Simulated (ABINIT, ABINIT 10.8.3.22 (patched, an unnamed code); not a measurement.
**H (Cmce): G0W0 on several meshes in ABINIT**

How does the mesh move the gap of H (Cmce)?

Program: ABINIT 10.8.3.22 (patched build). Level of theory: PBEsol and many-body steps on it, plane waves. Results are calculated unless marked as measured.

### 1. The starting structure

The structure is orthorhombic, space group Cmce (No. 64). Conventional cell: a = 5.247 Å, b = 5.134 Å, c = 4.142 Å, α = 90.00°, β = 90.00°, γ = 90.00°. Nearest to H lie 1 H at 0.74 Å.

The cell and positions are those that the Materials Project relaxed with its own functionals (PBE, PBE+U or r2SCAN), kept fixed.

### 2. Empty states on the mesh, 4×4×2 mesh, 100 bands

This step: ABINIT 10.8.3.22 (patched build); DFT, PBEsol, plane waves, norm-conserving pseudopotentials.

The sums over transitions need many empty states on a uniform mesh; this step solves for them.

run.abi reads:

```
acell 3*1.0 Angstrom
rprim 
  2.623481379900 -2.566904816800 0.000000000000
  2.623481379900 2.566904816800 0.000000000000
  0.000000000000 0.000000000000 4.141818000000
ntypat 1
znucl 1
natom 4
typat 1 1 1 1
xred 
  0.953295630000 0.046704370000 0.068508890000
  0.453295630000 0.546704370000 0.431491110000
  0.546704370000 0.453295630000 0.568508890000
  0.046704370000 0.953295630000 0.931491110000
pp_dirpath "pseudos"
pseudos "H.upf"
ecut 32
ngkpt 4 4 2
nshiftk 1
shiftk 0 0 0
kptopt 1
chksymbreak 0
iscf -2
irdden 1
istwfk *1
nband 100
nbdbuf 8
tolwfr 1e-09
nstep 60
prtvol 0
indata_prefix "in"
outdata_prefix "out"
tmpdata_prefix "tmp"
```

Launch:

```bash
abinit run.abi > log
```

Numbers of over 12 decimals in the logs are rounded to 6 here.

The log of the run:

```text
.Version 10.8.3.22 of ABINIT. v10.8.2 released Aug 2026.

 Symmetries : space group Cm c a (# 64); Bravais oC (1-face-center ortho.)
[... echo of the input left out ...]
== DATASET  1 ==================================================================
-   mpi_nproc: 1, omp_nthreads: -1 (-1 if OMP is not activated)

--- !DatasetInfo
iteration_state: {dtset: 1, }
dimensions: {natom: 4, nkpt: 14, mband: 100, nsppol: 1, nspinor: 1, nspden: 1, mpw: 3296, }
cutoff_energies: {ecut:  32.0, pawecutdg:  -1.0, }
[...]
2.30167    2.64961    2.67612    2.69557    2.72770    2.73142    2.75282    2.75976
   2.76439    2.76479    2.76503    2.93181    2.94303    2.97151    2.97408    3.01650
   3.03267    3.03570    3.04147    3.08274
 prteigrs : prtvol=0 or 1, do not print more k-points.

== END DATASET(S) ==============================================================
================================================================================

 -outvars: echo values of variables after computation  --------
            nband         100
             nkpt          14
          spgroup          64
 [... the other variables as echoed above ...]

 Calculation completed.
```

It took 75 s on 1 MPI rank of Intel Xeon Platinum 8375C at 2.90GHz (Ice Lake), shared host; peak memory 0.13 GiB.

Numbers from this step:

* gap: 9.148 eV
* k of the valence top: 0, 0, 0
* k of the conduction bottom: 0.5, 0, 0.5
* least direct gap: 9.771 eV
* k points computed: 14
* lowest point of the top converged band, above the valence top: 80.5990 eV

On this mesh the gap is 9.148 eV.

The density comes from a self-consistent run that is not shown.

### 3. Screening, 4×4×2 mesh, 38 bands, screening to 114.3 eV

The RPA dielectric matrix is built and inverted for each q.

This step: RPA screening on PBEsol, plane waves, norm-conserving pseudopotentials.

Edit run.abi of step 2 so:

```diff
@@ -22,10 +22,11 @@
 chksymbreak 0
-iscf -2
-irdden 1
 istwfk *1
-nband 100
-nbdbuf 8
-tolwfr 1e-09
-nstep 60
-prtvol 0
+occopt 1
+irdwfk 1
+optdriver 3
+nband 38
+ecuteps 4.2
+inclvkb 2
+awtr 1
+symchi 1
 indata_prefix "in"
```

Launch:

```bash
abinit run.abi > log
```

The log of the run:

```text
.Version 10.8.3.22 of ABINIT. v10.8.2 released Aug 2026.

 Symmetries : space group Cm c a (# 64); Bravais oC (1-face-center ortho.)
[... echo of the input left out ...]
== DATASET  1 ==================================================================
-   mpi_nproc: 1, omp_nthreads: -1 (-1 if OMP is not activated)

--- !DatasetInfo
iteration_state: {dtset: 1, }
dimensions: {natom: 4, nkpt: 14, mband: 38, nsppol: 1, nspinor: 1, nspden: 1, mpw: 3296, }
cutoff_energies: {ecut:  32.0, pawecutdg:  -1.0, }
electrons: {nelect:   4.00000000E+00, charge:   0.00000000E+00, occopt:   1.00000000E+00, tsmear:   1.00000000E-02, }

 SCREENING: Calculation of the susceptibility and dielectric matrices

 Based on a program developped by R.W. Godby, V. Olevano, G. Onida, and L. Reining.
 Incorporated in ABINIT by V. Olevano, G.-M. Rignanese, and M. Torrent.
.Using double precision arithmetic ; gwpc =  8

[... cell and pseudopotentials left out ...]
--------------------------------------------------------------------------------

 ==== K-mesh for the wavefunctions ====
 Number of points in the irreducible wedge :    14
[... list of points left out ...]
 Together with  8 symmetry operations and time-reversal symmetry
 yields    32 points in the full Brillouin Zone.

 ==== Q-mesh for the screening function ====
 Number of points in the irreducible wedge :    14
[... list of points left out ...]
 Together with  8 symmetry operations and time-reversal symmetry
 yields    32 points in the full Brillouin Zone.

 setmesh: FFT mesh size selected  =    30x   30x   30
          total number of points  =        27000

 vcoul_init : cutoff-mode = AUXILIARY_FUNCTION
 q-points for optical limit:   1
     1)      0.000010    0.000020    0.000030

- screening: taking advantage of time-reversal symmetry
- Maximum band index for partially occupied states nbvw = 2
- Remaining bands to be divided among processors   nbcw = 36
- Number of bands treated by each node ~36

 Number of electrons calculated from density =    4.0000; Expected =    4.0000
 average of density, n =  0.010626
 r_s =    2.8218
 omega_plasma =    9.9434 [eV]

 calculating chi0 at frequencies [eV] :
  1    0.000000E+00    0.000000E+00
  2    0.000000E+00    9.943354E+00

--------------------------------------------------------------------------------
  q-point number  1        q = ( 0.000000, 0.000000, 0.000000) [r.l.u.]
--------------------------------------------------------------------------------
[... chi0 elements left out ...]
 For q-point:  0.000010 0.000020 0.000030
  dielectric constant =   1.3815
  dielectric constant without local fields =   1.5012

  Average fulfillment of the sum rule on Im[epsilon] for q-point    1 :     74.68  [%]
[... wings left out ...]
  q-point number  2        q = ( 0.250000, 0.000000, 0.000000) [r.l.u.]
--------------------------------------------------------------------------------
[... chi0 elements left out ...]
  Average fulfillment of the sum rule on Im[epsilon] for q-point    2 :     88.05  [%]

 [... 12 further q-points ...]
```

Elapsed: 10 s, on 1 MPI rank; peak memory 0.3 GiB.

This step gave:

| Item | Value |
| --- | --- |
| ε∞ with local fields, on this mesh, along the program's q direction | 1.381 |
| the same without local fields | 1.501 |
| plasma frequency | 9.943 eV |
| plane waves in the screening matrix | 155 |

Local fields lower ε∞ by 8 %. On a Γ-centred mesh this coarse the value itself is usually too large, while a short band sum pulls it down.

### 4. 4×4×2

The self-energy is evaluated for the states that the input lists, and the levels follow from it, in one-shot runs by the linearised quasiparticle equation.

This step: G0W0 on PBEsol, plane waves, norm-conserving pseudopotentials.

Edit run.abi of step 3 so:

```diff
@@ -25,8 +25,17 @@
 irdwfk 1
-optdriver 3
+optdriver 4
 nband 38
+gwcalctyp 0
+ecutsigx 32
+symsigma 1
+nkptgw 2
+kptgw 
+  0.0000000000 0.0000000000 0.0000000000
+  0.5000000000 0.0000000000 0.5000000000
+bdgw 
+  1 4
+  1 4
 ecuteps 4.2
-inclvkb 2
-awtr 1
-symchi 1
+irdscr 1
+ppmodel 1
 indata_prefix "in"
```

Launch:

```bash
abinit run.abi > log
```

The log of the run:

```text
.Version 10.8.3.22 of ABINIT. v10.8.2 released Aug 2026.

 Symmetries : space group Cm c a (# 64); Bravais oC (1-face-center ortho.)
[... echo of the input left out ...]
== DATASET  1 ==================================================================
-   mpi_nproc: 1, omp_nthreads: -1 (-1 if OMP is not activated)

--- !DatasetInfo
iteration_state: {dtset: 1, }
dimensions: {natom: 4, nkpt: 14, mband: 38, nsppol: 1, nspinor: 1, nspden: 1, mpw: 3296, }
cutoff_energies: {ecut:  32.0, pawecutdg:  -1.0, }
electrons: {nelect:   4.00000000E+00, charge:   0.00000000E+00, occopt:   1.00000000E+00, tsmear:   1.00000000E-02, }

 SIGMA: Calculation of the GW corrections

 Based on a program developped by R.W. Godby, V. Olevano, G. Onida, and L. Reining.
 Incorporated in ABINIT by V. Olevano, G.-M. Rignanese, and M. Torrent.
.Using double precision arithmetic ; gwpc =  8

[... cell and pseudopotentials left out ...]
--------------------------------------------------------------------------------

 ==== K-mesh for the wavefunctions ====
 Number of points in the irreducible wedge :    14
[... list of points left out ...]
 Together with  8 symmetry operations and time-reversal symmetry
 yields    32 points in the full Brillouin Zone.

 ==== Q-mesh for screening function ====
 Number of points in the irreducible wedge :    14
[... list of points left out ...]
 Together with  8 symmetry operations and time-reversal symmetry
 yields    32 points in the full Brillouin Zone.

 vcoul_init : cutoff-mode = AUXILIARY_FUNCTION
 q-points for optical limit:   1
     1)      0.000010    0.000020    0.000030
 setmesh: FFT mesh size selected  =    36x   36x   40
          total number of points  =        51840

 Number of electrons calculated from density =    4.0000; Expected =    4.0000
 average of density, n =  0.010626
 r_s =    2.8218
 omega_plasma =    9.9434 [eV]

 === KS Band Gaps ===
  >>>> For spin  1
   Minimum direct gap =   9.7715 [eV], located at k-point      :   0.5000  0.0000  0.5000
   Fundamental gap    =   9.1479 [eV], Top of valence bands at :   0.0000  0.0000  0.0000
                                       Bottom of conduction at :   0.5000  0.0000  0.5000
 SIGMA fundamental parameters:
 PLASMON POLE MODEL  1
 number of plane-waves for SigmaX                 3251
 number of plane-waves for SigmaC and W            155
 number of plane-waves for wavefunctions          3251
 number of bands                                    38
 number of independent spin polarizations            1
 number of spinorial components                      1
 number of k-points in IBZ                          14
 number of q-points in IBZ                          14
 number of symmetry operations                       8
 number of k-points in BZ                           32
 number of q-points in BZ                           32
 number of frequencies for dSigma/dE                 9
 frequency step for dSigma/dE [eV]                0.25
 number of omega for Sigma on real axis              0
 max omega for Sigma on real axis  [eV]           0.00
 zcut for avoiding poles [eV]                     0.10

 EPSILON^-1 parameters (SCR file):
 dimension of the eps^-1 matrix on file            155
 dimension of the eps^-1 matrix used               155
 number of plane-waves for wavefunctions          3251
 number of bands                                    38
 number of q-points in IBZ                          14
 number of frequencies                               2
 number of real frequencies                          1
 number of imag frequencies                          1

 matrix elements of self-energy operator (all in [eV])

 Perturbative Calculation

--- !SelfEnergy_ee
iteration_state: {dtset: 1, }
kpoint     : [   0.000,    0.000,    0.000, ]
spin       : 1
KS_gap     :   11.299
QP_gap     :   17.658
Delta_QP_KS:    6.359
data: !SigmaeeData |
     Band     E0 <VxcDFT>   SigX SigC(E0)      Z dSigC/dE  Sig(E)    E-E0       E
        1 -10.164 -10.554 -16.615   1.232   0.858  -0.166 -14.696  -4.142 -14.306
        2  -8.345 -12.528 -18.089   1.156   0.861  -0.161 -16.321  -3.793 -12.139
        3   2.953  -6.473  -2.230  -1.430   0.912  -0.096  -3.907   2.566   5.519
        4   4.260  -6.867  -3.237  -1.473   0.905  -0.105  -4.915   1.951   6.211

--- !SelfEnergy_ee
iteration_state: {dtset: 1, }
kpoint     : [   0.500,    0.000,    0.500, ]
spin       : 1
KS_gap     :    9.771
QP_gap     :   15.660
Delta_QP_KS:    5.888
data: !SigmaeeData |
     Band     E0 <VxcDFT>   SigX SigC(E0)      Z dSigC/dE  Sig(E)    E-E0       E
        1  -8.969 -11.881 -17.638   1.189   0.860  -0.163 -15.808  -3.927 -12.896
        2  -8.969 -11.881 -17.638   1.189   0.860  -0.163 -15.808  -3.927 -12.896
        3   0.802  -5.191  -1.695  -1.366   0.921  -0.086  -3.230   1.961   2.763
        4   0.802  -5.191  -1.695  -1.366   0.921  -0.086  -3.230   1.961   2.763

== END DATASET(S) ==============================================================
================================================================================

 -outvars: echo values of variables after computation  --------
           etotal      0.0000000000E+00
            nband          38
             nkpt          14
          spgroup          64
 [... the other variables as echoed above ...]

 Calculation completed.
```

Wall time 7.8 s (1 MPI rank); peak memory 0.32 GiB.

This step gave:

| Property | Result |
| --- | --- |
| G0W0 gap on the points computed | 14.90 eV |
| starting gap on the mesh | 9.148 eV |
| k of the valence top | 0, 0, 0 |
| k of the conduction bottom | 0.5, 0, 0.5 |
| Z at the valence top | 0.861 |
| Z at the conduction bottom | 0.921 |
| least direct G0W0 gap on the computed points | 15.66 eV |

The gap on the mesh goes from 9.15 eV to 14.90 eV, a correction of +5.75 eV.

### 5. Empty states on the mesh, 2×2×2 mesh, 42 bands

This step: DFT, PBEsol, plane waves, norm-conserving pseudopotentials.

Edit run.abi of step 4 so:

```diff
@@ -17,3 +17,3 @@
 ecut 32
-ngkpt 4 4 2
+ngkpt 2 2 2
 nshiftk 1
@@ -22,20 +22,10 @@
 chksymbreak 0
+iscf -2
+irdden 1
 istwfk *1
-occopt 1
-irdwfk 1
-optdriver 4
-nband 38
-gwcalctyp 0
-ecutsigx 32
-symsigma 1
-nkptgw 2
-kptgw 
-  0.0000000000 0.0000000000 0.0000000000
-  0.5000000000 0.0000000000 0.5000000000
-bdgw 
-  1 4
-  1 4
-ecuteps 4.2
-irdscr 1
-ppmodel 1
+nband 42
+nbdbuf 4
+tolwfr 1e-09
+nstep 60
+prtvol 0
 indata_prefix "in"
```

Launch:

```bash
abinit run.abi > log
```

The log of the run:

```text
.Version 10.8.3.22 of ABINIT. v10.8.2 released Aug 2026.

 Symmetries : space group Cm c a (# 64); Bravais oC (1-face-center ortho.)
[... echo of the input left out ...]
== DATASET  1 ==================================================================
-   mpi_nproc: 1, omp_nthreads: -1 (-1 if OMP is not activated)

--- !DatasetInfo
iteration_state: {dtset: 1, }
dimensions: {natom: 4, nkpt: 6, mband: 42, nsppol: 1, nspinor: 1, nspden: 1, mpw: 3296, }
cutoff_energies: {ecut:  32.0, pawecutdg:  -1.0, }
[...]
0.97996    0.98330    1.01710    1.09444    1.10404    1.29888    1.37561    1.39753
   1.45374    1.45902    1.46572    1.48577    1.51558    1.54858    1.55273    1.59394
   1.59701    1.60427
 prteigrs : prtvol=0 or 1, do not print more k-points.

== END DATASET(S) ==============================================================
================================================================================

 -outvars: echo values of variables after computation  --------
            nband          42
             nkpt           6
          spgroup          64
 [... the other variables as echoed above ...]

 Calculation completed.
```

It took 8 s on 1 MPI rank; peak memory 0.07 GiB.

This step gave:

| Quantity | Value |
| --- | --- |
| gap | 9.148 eV |
| k of the valence top | 0, 0, 0 |
| k of the conduction bottom | 0.5, 0, 0.5 |
| least direct gap | 9.771 eV |
| k points computed | 6 |
| lowest point of the top converged band, above the valence top | 43.41 eV |

On this mesh the gap is 9.148 eV.

### 6. Screening, 2×2×2 mesh, 38 bands, screening to 114.3 eV

This step: RPA screening on PBEsol, plane waves, norm-conserving pseudopotentials.

Edit run.abi of step 5 so:

```diff
@@ -22,10 +22,11 @@
 chksymbreak 0
-iscf -2
-irdden 1
 istwfk *1
-nband 42
-nbdbuf 4
-tolwfr 1e-09
-nstep 60
-prtvol 0
+occopt 1
+irdwfk 1
+optdriver 3
+nband 38
+ecuteps 4.2
+inclvkb 2
+awtr 1
+symchi 1
 indata_prefix "in"
```

Launch:

```bash
abinit run.abi > log
```

The log of the run:

```text
.Version 10.8.3.22 of ABINIT. v10.8.2 released Aug 2026.

 Symmetries : space group Cm c a (# 64); Bravais oC (1-face-center ortho.)
[... echo of the input left out ...]
== DATASET  1 ==================================================================
-   mpi_nproc: 1, omp_nthreads: -1 (-1 if OMP is not activated)

--- !DatasetInfo
iteration_state: {dtset: 1, }
dimensions: {natom: 4, nkpt: 6, mband: 38, nsppol: 1, nspinor: 1, nspden: 1, mpw: 3296, }
cutoff_energies: {ecut:  32.0, pawecutdg:  -1.0, }
electrons: {nelect:   4.00000000E+00, charge:   0.00000000E+00, occopt:   1.00000000E+00, tsmear:   1.00000000E-02, }

 SCREENING: Calculation of the susceptibility and dielectric matrices

 Based on a program developped by R.W. Godby, V. Olevano, G. Onida, and L. Reining.
 Incorporated in ABINIT by V. Olevano, G.-M. Rignanese, and M. Torrent.
.Using double precision arithmetic ; gwpc =  8

[... cell and pseudopotentials left out ...]
--------------------------------------------------------------------------------

 ==== K-mesh for the wavefunctions ====
 Number of points in the irreducible wedge :     6
[... list of points left out ...]
 Together with  8 symmetry operations and time-reversal symmetry
 yields     8 points in the full Brillouin Zone.

 ==== Q-mesh for the screening function ====
 Number of points in the irreducible wedge :     6
[... list of points left out ...]
 Together with  8 symmetry operations and time-reversal symmetry
 yields     8 points in the full Brillouin Zone.

 setmesh: FFT mesh size selected  =    30x   30x   30
          total number of points  =        27000

 vcoul_init : cutoff-mode = AUXILIARY_FUNCTION
 q-points for optical limit:   1
     1)      0.000010    0.000020    0.000030

- screening: taking advantage of time-reversal symmetry
- Maximum band index for partially occupied states nbvw = 2
- Remaining bands to be divided among processors   nbcw = 36
- Number of bands treated by each node ~36

 Number of electrons calculated from density =    4.0000; Expected =    4.0000
 average of density, n =  0.010626
 r_s =    2.8218
 omega_plasma =    9.9434 [eV]

 calculating chi0 at frequencies [eV] :
  1    0.000000E+00    0.000000E+00
  2    0.000000E+00    9.943354E+00

--------------------------------------------------------------------------------
  q-point number  1        q = ( 0.000000, 0.000000, 0.000000) [r.l.u.]
--------------------------------------------------------------------------------
[... chi0 elements left out ...]
 For q-point:  0.000010 0.000020 0.000030
  dielectric constant =   1.3908
  dielectric constant without local fields =   1.5114

  Average fulfillment of the sum rule on Im[epsilon] for q-point    1 :     74.56  [%]
[... wings left out ...]
  q-point number  2        q = ( 0.500000, 0.000000, 0.000000) [r.l.u.]
--------------------------------------------------------------------------------
[... chi0 elements left out ...]
  Average fulfillment of the sum rule on Im[epsilon] for q-point    2 :     82.73  [%]

 [... 4 further q-points ...]
```

It took 2.1 s on 1 MPI rank; peak memory 0.16 GiB.

Numbers from this step:

```
ε∞ with local fields, on this mesh, along the program's q direction : 1.391
the same without local fields                                       : 1.511
plasma frequency                                                    : 9.943 eV
plane waves in the screening matrix                                 : 155
```

(Continued in part 2 of 2.)

[Paths, hosts, dates, memory and timing lines, banners, echoed tables and standing remarks are left out of the program output.]

[Logs are printed without paths, hosts, clocks, repeated set-up lines and the standing remarks that a program may print on its own settings, such as how far it seeks lower states.]

[Runs of the session that timed out or met a known fault of the program may be left out.]

[Hosts, paths, dates, database ids (printed as entryN), source tags and the programs' standing remarks are cut or masked in the printed files.]

[G0W0 gaps are taken among the corrected bands and points alone; a level outside them can change the order at an edge.]

[Where the unnamed code stands beside ABINIT at settings called matched, ABINIT's density can come from a denser mesh and the files from another edition; pairs whose starting gaps differed by over 0.03 eV were left out, so agreement reads better than it is.]
